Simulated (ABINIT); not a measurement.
Two runs on GaP (F-43m).

```xyz
2
Lattice="0.0000 2.7252 2.7252 2.7252 0.0000 2.7252 2.7252 2.7252 0.0000" Properties=species:S:1:pos:R:3 pbc="T T T"
Ga    0.0000    0.0000    0.0000
P     1.3626    1.3626    1.3626
```

The cell and positions come from the Crystallography Open Database and are kept as given unless a step says otherwise.

The first (ABINIT, G0W0 on LDA, norm-conserving files, 4×4×4 mesh, 51 bands, screening to 122.5 eV, Godby-Needs plasmon pole) moved the gap on the mesh from 1.50 eV to 2.24 eV.

Question: What gap does the second give (ABINIT, one-shot SEX on LDA, norm-conserving files, 4×4×4 mesh, 51 bands, screening to 122.5 eV, static)?

1.62 eV, that is −0.62 eV from the first. Screened exchange alone lacks the Coulomb hole, so its gap is no guide.

In the one-shot SEX run levels were corrected at 2 k points alone, so a gap called «on the mesh» is the least over those, and an edge elsewhere would be missed.

The 4×4×4 mesh is coarse for this cell, which bears on the long-range parts of exchange and screening.

Measured cost of this study's runs, whether or not they are used above (ABINIT, LDA, GaP, 2 atoms, k-mesh 4×4×4, cutoff 36 Ha), all on 1 thread of Arm Neoverse V1, shared host:

| run | bands | screening cutoff | frequencies | wall time |
| --- | --- | --- | --- | --- |
| states at fixed density | 55 | – | – | 29 s |
| screening | 51 | 4.5 Ha | plasmon pole | 25 s |
| G0W0 self-energy | 51 | 4.5 Ha | plasmon pole | 9.6 s |
| one-shot SEX self-energy | 51 | 4.5 Ha | – | 3.4 s |

Each time is that of one step. Some steps read the files of earlier runs, which need not all be listed here.

[Paths, hosts, dates, memory and timing lines, banners, echoed tables and standing remarks are left out of the program output.]

[Logs are printed without paths, hosts, clocks, repeated set-up lines and the standing remarks that a program may print on its own settings, such as how far it seeks lower states.]

[Runs of the session that timed out or met a known fault of the program may be left out.]

[Hosts, paths, dates, database ids (printed as entryN), source tags and the programs' standing remarks are cut or masked in the printed files.]

[G0W0 gaps are taken among the corrected bands and points alone; a level outside them can change the order at an edge.]

[Where the unnamed code stands beside ABINIT at settings called matched, ABINIT's density can come from a denser mesh and the files from another edition; pairs whose starting gaps differed by over 0.03 eV were left out, so agreement reads better than it is.]
